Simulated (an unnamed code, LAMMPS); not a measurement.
**Glassy 69SiO2-19Al2O3-6SrO-6Li2O (mol %) (106 atoms): cost and accuracy of settings**

One fixed geometry of glassy 69SiO2-19Al2O3-6SrO-6Li2O (mol %) (106 atoms) is solved on a ladder of settings. A setting counts as converged where the r.m.s. difference of forces stays under 1 % of the r.m.s. force.

Program: the unnamed code. Level of theory: Kohn-Sham DFT, PBE, PAW (set soft_2), plane waves. Results are calculated unless marked as measured.

Most raw output is cut from this account.

**1. The structure**

The cell holds 106 atoms: 22 Si, 12 Al, 2 Sr, 4 Li and 66 O. Cell: a = 11.257 Å, b = 11.257 Å, c = 11.257 Å, α = 90.0°, β = 90.0°, γ = 90.0°. 106 atoms (22 Si, 12 Al, 2 Sr, 4 Li, 66 O) placed at random at 2.56 g/cm³, melted at 4000 K for 10 ps at fixed volume with the Morse and Coulomb pair potential with partial charges (Pedone, Malavasi, Menziani, Cormack and Segre, J. Phys. Chem. B 110, 11780 (2006)). Quenched from 4000 K to 300 K at 50 K/ps and fixed volume, held 5 ps.

Limits known from the start: The quench rate of 50 K/ps is orders of magnitude faster than experiment, which tends to freeze in extra defects. The network of bonds at the start is that of the classical potential that made the cell, and needn't be the one that DFT or experiment would give. Only the Γ point is sampled in the main run, in a cell whose shortest periodic width is 11 Å.

**2. The classical run that made the cell**

A classical potential supplies the starting structure, since it reaches far longer times than DFT.

This step: classical MD, Morse and Coulomb pair potential with partial charges (Pedone, Malavasi, Menziani, Cormack and Segre, J. Phys. Chem. B 110, 11780 (2006)) (LAMMPS 22 Jul 2025 - Update 4).

in.lmp

```
# melt-quench of Si22Al12Sr2Li4O66
units metal
atom_style charge
boundary p p p
region box block 0 11.2565 0 11.2565 0 11.2565
create_box 5 box
mass 1 28.0850   # Si
mass 2 26.9815   # Al
mass 3 87.6200   # Sr
mass 4 6.9400   # Li
mass 5 15.9990   # O
create_atoms 1 random 22 341389 NULL overlap 1.5 maxtry 2000
create_atoms 2 random 12 341396 NULL overlap 1.5 maxtry 2000
create_atoms 3 random 2 341403 NULL overlap 1.5 maxtry 2000
create_atoms 4 random 4 341410 NULL overlap 1.5 maxtry 2000
create_atoms 5 random 66 341417 NULL overlap 1.5 maxtry 2000
pair_style hybrid/overlay pedone 5.5 coul/long 8.0
pair_coeff * * coul/long
pair_coeff 1 5 pedone 0.340554 2.006700 2.100000 1   # Si-O
pair_coeff 2 5 pedone 0.361581 1.900442 2.164818 0.9   # Al-O
pair_coeff 3 5 pedone 0.019623 1.886000 3.328330 3   # Sr-O
pair_coeff 4 5 pedone 0.001114 3.429506 2.681360 1   # Li-O
pair_coeff 5 5 pedone 0.042395 1.379316 3.618701 22   # O-O
set type 1 charge 2.4
set type 2 charge 1.8
set type 3 charge 1.2
set type 4 charge 0.6
set type 5 charge -1.2
kspace_style pppm 1.0e-4
neigh_modify delay 0 every 1 check yes
thermo_style custom step time temp pe press density
thermo_modify norm yes
timestep 0.002
thermo 100
# [... 15 lines left out ...]
fix md all nvt temp 4000 300 0.2
run 37000 post no
unfix md
thermo 1250
fix md all nvt temp 300 300 0.2
run 2500 post no
unfix md
write_dump all custom glass.dump id type xs ys zs modify sort id
```

Started as:

```
$ lmp -in in.lmp -log none -nocite
```

**3. Plane-wave single point**

This run is the reference for what follows, at a cutoff of 420 eV.

input.yaml

```yaml
crystal:
  lattice:
    - [11.2565, 0.0, 0.0]
    - [0.0, 11.2565, 0.0]
    - [0.0, 0.0, 11.2565]
  atoms:
    - { symbol: Si, position: [0.47374, 0.38344, 0.25578] }
    - { symbol: Si, position: [0.82058, 0.25729, 0.08377] }
    - { symbol: Si, position: [0.96484, 0.4923, 0.33544] }
    - { symbol: Si, position: [0.36984, 0.51894, 0.47769] }
    - { symbol: Si, position: [0.83976, 0.53478, 0.01979] }
    - { symbol: Si, position: [0.44462, 0.10458, 0.22641] }
    - { symbol: Si, position: [0.10086, 0.24747, 0.30305] }
    - { symbol: Si, position: [0.72655, 0.60686, 0.60777] }
    - { symbol: Si, position: [0.24667, 0.77374, 0.48072] }
    - { symbol: Si, position: [0.1998, 0.08037, 0.11576] }
    - { symbol: Si, position: [0.4003, 0.79669, 0.84386] }
    - { symbol: Si, position: [0.4499, 0.95312, 0.4592] }
    - { symbol: Si, position: [0.13588, 0.27018, 0.78875] }
    - { symbol: Si, position: [0.08526, 0.8755, 0.26328] }
    - { symbol: Si, position: [0.81564, 0.95074, 0.30193] }
    - { symbol: Si, position: [0.99975, 0.09732, 0.9334] }
    - { symbol: Si, position: [0.49402, 0.55268, 0.72634] }
    - { symbol: Si, position: [0.77046, 0.93275, 0.84982] }
    - { symbol: Si, position: [0.06867, 0.05804, 0.66055] }
    - { symbol: Si, position: [0.64044, 0.75793, 0.38597] }
    - { symbol: Si, position: [0.68645, 0.04477, 0.08784] }
    - { symbol: Si, position: [0.76831, 0.33946, 0.60184] }
    - { symbol: Al, position: [0.4297, 0.27161, 0.76495] }
    - { symbol: Al, position: [0.89062, 0.14309, 0.45958] }
    - { symbol: Al, position: [0.53488, 0.20935, 0.53843] }
    - { symbol: Al, position: [0.72035, 0.30216, 0.34274] }
    - { symbol: Al, position: [0.1343, 0.79795, 0.74] }
    - { symbol: Al, position: [0.54431, 0.0216, 0.71716] }
    - { symbol: Al, position: [0.25118, 0.22597, 0.54704] }
    - { symbol: Al, position: [0.10962, 0.45029, 0.5873] }
    - { symbol: Al, position: [0.07286, 0.64046, 0.14537] }
    - { symbol: Al, position: [0.89515, 0.69301, 0.80081] }
    - { symbol: Al, position: [0.70138, 0.54396, 0.23922] }
    - { symbol: Al, position: [0.95049, 0.45341, 0.7927] }
    - { symbol: Sr, position: [0.29088, 0.46195, 0.98209] }
    - { symbol: Sr, position: [0.41416, 0.67394, 0.15904] }
    - { symbol: Li, position: [0.02721, 0.64722, 0.58121] }
    - { symbol: Li, position: [0.09504, 0.82111, 0.97434] }
    - { symbol: Li, position: [0.44581, 0.05635, 0.9612] }
    - { symbol: Li, position: [0.64007, 0.78508, 0.98179] }
    - { symbol: O, position: [0.62, 0.41564, 0.27886] }
    - { symbol: O, position: [0.86822, 0.54955, 0.87606] }
    - { symbol: O, position: [0.16063, 0.20029, 0.18066] }
    - { symbol: O, position: [0.45682, 0.89926, 0.75639] }
    - { symbol: O, position: [0.03772, 0.37605, 0.28164] }
    - { symbol: O, position: [0.53574, 0.84519, 0.41271] }
    - { symbol: O, position: [0.96108, 0.57378, 0.07213] }
    - { symbol: O, position: [0.51306, 0.04656, 0.56001] }
    - { symbol: O, position: [0.89164, 0.00484, 0.88924] }
    - { symbol: O, position: [0.41183, 0.44731, 0.36768] }
    - { symbol: O, position: [0.00091, 0.16743, 0.36166] }
    - { symbol: O, position: [0.25676, 0.82013, 0.83508] }
    - { symbol: O, position: [0.95847, 0.10954, 0.59512] }
    - { symbol: O, position: [0.20833, 0.25176, 0.40395] }
    - { symbol: O, position: [0.06538, 0.93173, 0.70102] }
    - { symbol: O, position: [0.80025, 0.25605, 0.22537] }
    - { symbol: O, position: [0.95839, 0.92447, 0.30514] }
    - { symbol: O, position: [0.049, 0.52925, 0.70201] }
    - { symbol: O, position: [0.06191, 0.36137, 0.86508] }
    - { symbol: O, position: [0.16302, 0.8088, 0.37284] }
    - { symbol: O, position: [0.12665, 0.30756, 0.64968] }
    - { symbol: O, position: [0.17267, 0.74608, 0.59416] }
    - { symbol: O, position: [0.60055, 0.65892, 0.28987] }
    - { symbol: O, position: [0.59903, 0.22297, 0.40304] }
    - { symbol: O, position: [0.45682, 0.79083, 0.96694] }
    - { symbol: O, position: [0.73727, 0.47093, 0.55992] }
    - { symbol: O, position: [0.21026, 0.61194, 0.10798] }
    - { symbol: O, position: [0.63503, 0.59455, 0.72474] }
    - { symbol: O, position: [0.46593, 0.42383, 0.78482] }
    - { symbol: O, position: [0.74376, 0.83143, 0.32831] }
    - { symbol: O, position: [0.4469, 0.46102, 0.13382] }
    - { symbol: O, position: [0.64992, 0.27052, 0.63005] }
    - { symbol: O, position: [0.06429, 0.14899, 0.80616] }
    - { symbol: O, position: [0.11773, 0.05371, 0.99996] }
    - { symbol: O, position: [0.41824, 0.03406, 0.34555] }
    - { symbol: O, position: [0.67964, 0.69096, 0.50659] }
    - { symbol: O, position: [0.822, 0.27959, 0.47573] }
    - { symbol: O, position: [0.33176, 0.88759, 0.50905] }
    [... 22 atom lines left out ...]
    - { symbol: O, position: [0.05547, 0.79983, 0.1443] }
    - { symbol: O, position: [0.78232, 0.04264, 0.40087] }
    - { symbol: O, position: [0.85184, 0.65569, 0.66187] }
    - { symbol: O, position: [0.17329, 0.98034, 0.2143] }
    - { symbol: O, position: [0.68564, 0.95536, 0.97364] }
    - { symbol: O, position: [0.44942, 0.24937, 0.23005] }
kpoints:
  mp_grid: { grid: [1, 1, 1] }
hamiltonian:
  xc: pbe
scf:
  occupations: { method: fixed }
output:
  forces: true
  stress: true
  populations: intrinsic
  dos:
    method: { smearing: { sigma: 0.08 } }
    de: 0.1
    projected: { site_lists: { Al: [Al], Li: [Li], O: [O], Si: [Si], Sr: [Sr] } }
  eigenvalues: true
  write_density: true
  write_potential: true
  volumetric_format: npy
```

Started as:

```
$ dft run input.yaml --threads 4 --pin off --max-ram 8192MiB --backend cpu --events-out ev --progress --plain --runs-dir out
```

It took 25 s on 4 threads of Arm Neoverse V2, shared host; peak memory 1.9 GiB; 95 s of CPU time.

Numbers from this run:

```yaml
free_energy: -65913.8995 eV
free_energy_per_atom: -621.8292 eV/atom
scf_cycles: 9
pressure: 5.407 GPa
r_m_s_force_component: 1.282 eV/Å
longest_force: 4.967 eV/Å
fermi_energy: 3.925 eV
spacing_of_highest_filled_and_lowest_empty_level: 2.972 eV
```

The r.m.s. force component of 1.3 eV/Å and the pressure of 5.4 GPa set the scale for the differences below.

**4. Functional r2SCAN (500 eV)**

The meta-GGA r2SCAN uses the kinetic energy density as well as the density and its gradient. Besides, the cutoff goes from 420 to 500 eV.

This step: Kohn-Sham DFT, r2SCAN, PAW (set soft_2), plane waves (unnamed code).

input.yaml, the sections that differ from step 3:

```yaml
hamiltonian:
  xc: r2scan
output:
  forces: true
  stress: true
  populations: true
  dos:
    method: { smearing: { sigma: 0.15 } }
    de: 0.1
    projected: { site_lists: { Al: [Al], Li: [Li], O: [O], Si: [Si], Sr: [Sr] } }
  eigenvalues: true
# crystal, kpoints, scf: as in step 3
```

Elapsed: 60 s, on 4 threads; peak memory 4.2 GiB; 3.9 min of CPU time.

Forces differ from the reference by 128 meV/Å r.m.s., 10 % of their size; the pressure by -4.5 GPa and the gap by +0.54 eV. It took 60 s and 10 cycles; the reference's time can't be set against it, since the two runs asked for unlike analyses.

**5. Support functions low**

The cell is solved in localised support functions.

This step: Kohn-Sham DFT, PBE, PAW (set soft_2), localised support functions (low) (unnamed code).

input.yaml, the sections that differ from step 4:

```yaml
hamiltonian:
  xc: pbe
scf:
  occupations: { method: fixed }
  eigensolver: { kind: { support_functions: { accuracy: low } } }
  max_iter: 150
output:
  forces: true
  stress: true
  populations: true
  dos:
    method: { smearing: { sigma: 0.08 } }
    de: 0.1
    projected: { site_lists: { Al: [Al], Li: [Li], O: [O], Si: [Si], Sr: [Sr] } }
  eigenvalues: true
# crystal, kpoints: as in step 4
```

Run time: 3.2 min. Hardware: 4 threads; peak memory 4.2 GiB; 13 min of CPU time.

The program notes that the band table was not solved further than the SCF left it and it switched symmetry off.

Keys that differ from the reference: support_functions.accuracy = "low" and scf.max_iter = 150.

Forces differ from the reference by 0.82 meV/Å r.m.s., 0.064 % of their size, well within a tolerance of 1 %; the energy by -4.8 meV/atom. It took 3.2 min and 13 cycles; the reference's time can't be set against it, since the two runs asked for unlike analyses.

**6. Cutoff 500 eV**

The basis is enlarged, to see how much basis error the reference still holds. It goes from 420 to 500 eV.

This step: Kohn-Sham DFT, PBE, PAW (set soft_2), plane waves (unnamed code).

input.yaml, the sections that differ from step 5:

```yaml
scf:
  occupations: { method: fixed }
output:
  forces: true
  stress: true
  populations: true
  dos:
    method: { smearing: { sigma: 0.1 } }
    de: 0.1
    projected: { site_lists: { Al: [Al], Li: [Li], O: [O], Si: [Si], Sr: [Sr] } }
  eigenvalues: true
basis:
  ecutwfc: "500 eV"
# crystal, kpoints, hamiltonian: as in step 5
```

Elapsed: 29 s, on 4 threads; peak memory 2.4 GiB; 1.9 min of CPU time.

Forces differ from the reference by 0.60 meV/Å r.m.s., 0.046 % of their size, well within a tolerance of 1 %; the energy by -3.2 meV/atom.

**7. Cutoff 600 eV**

A higher cutoff tests whether the basis of the reference is converged. It goes from 420 to 600 eV.

Changes to input.yaml since step 6:

```diff
@@ -18,3 +18,3 @@
   dos:
-    method: { smearing: { sigma: 0.1 } }
+    method: { smearing: { sigma: 0.08 } }
     de: 0.1
@@ -23,2 +23,2 @@
 basis:
-  ecutwfc: "500 eV"
+  ecutwfc: "600 eV"
```

Run time: 35 s. Hardware: 4 threads; peak memory 2.8 GiB; 2.3 min of CPU time.

Forces differ from the reference by 0.57 meV/Å r.m.s., 0.044 % of their size, well within a tolerance of 1 %; the energy by -3.7 meV/atom.

**8. Functional BLYP**

BLYP pairs Becke exchange with LYP correlation, a common choice for molecules and liquids; it tends to underbind solids.

This step: Kohn-Sham DFT, BLYP, PAW (set soft_2), plane waves (unnamed code).

input.yaml, the sections that differ from step 7:

```yaml
hamiltonian:
  xc: blyp
output:
  forces: true
  stress: true
  populations: true
  dos:
    method: { smearing: { sigma: 0.1 } }
    de: 0.1
    projected: { site_lists: { Al: [Al], Li: [Li], O: [O], Si: [Si], Sr: [Sr] } }
  eigenvalues: true
# crystal, kpoints, scf: as in step 7
# basis: removed
```

Run time: 24 s. Hardware: 4 threads; peak memory 1.9 GiB; 92 s of CPU time.

Forces differ from the reference by 36 meV/Å r.m.s., 2.8 % of their size; the pressure by +1.4 GPa and the gap by +0.039 eV.

**9. K-mesh 2×2×2**

A denser mesh tests the sampling of the Brillouin zone.

This step: Kohn-Sham DFT, PBE, PAW (set soft_2), plane waves (unnamed code).

input.yaml, the sections that differ from step 8:

```yaml
kpoints:
  mp_grid: { grid: [2, 2, 2] }
hamiltonian:
  xc: pbe
output:
  forces: true
  stress: true
  populations: true
  dos:
    method: { smearing: { sigma: 0.08 } }
    de: 0.1
    projected: { site_lists: { Al: [Al], Li: [Li], O: [O], Si: [Si], Sr: [Sr] } }
  eigenvalues: true
# crystal, scf: as in step 8
```

The job ended after 3.7 min (4 threads; peak memory 6 GiB).

The program notes that it cut back its work space to fit the memory limit.

Forces differ from the reference by 2.6 meV/Å r.m.s., 0.20 % of their size, well within a tolerance of 1 %; the energy by -0.66 meV/atom. It took 3.7 min and 9 cycles; the reference's time can't be set against it, since the two runs asked for unlike analyses.

**10. Own harder PAW set (930 eV)**

The potentials are swapped, which tests an error that a higher cutoff doesn't remove. The valence count goes from 552 to 648 electrons, so the frozen core changes too. Besides, the cutoff goes from 420 to 930 eV.

This step: Kohn-Sham DFT, PBE, PAW (dft set), plane waves (unnamed code).

input.yaml, the sections that differ from step 9:

```yaml
kpoints:
  mp_grid: { grid: [1, 1, 1] }
hamiltonian:
  xc: pbe
  pseudopotentials: { kind: paw, source: dft }
output:
  forces: true
  stress: true
  populations: true
  dos:
    method: { smearing: { sigma: 0.1 } }
    de: 0.1
    projected: { site_lists: { Al: [Al], Li: [Li], O: [O], Si: [Si], Sr: [Sr] } }
  eigenvalues: true
# crystal, scf: as in step 9
```

Wall time 93 s (4 threads); peak memory 6.1 GiB; 6.1 min of CPU time.

Keys that differ from the reference: hamiltonian.pseudopotentials.kind = "paw" and hamiltonian.pseudopotentials.source = "dft".

Forces differ from the reference by 7.2 meV/Å r.m.s., 0.56 % of their size; the pressure by -0.042 GPa. It took 93 s and 13 cycles; the reference's time can't be set against it, since the two runs asked for unlike analyses.

(Part 1 of 3 ends here.)

[Logs are printed without paths, hosts, clocks, repeated set-up lines and the standing remarks that a program may print on its own settings, such as how far it seeks lower states.]

[Hosts, paths, dates, database ids (printed as entryN), source tags and the programs' standing remarks are cut or masked in the printed files.]
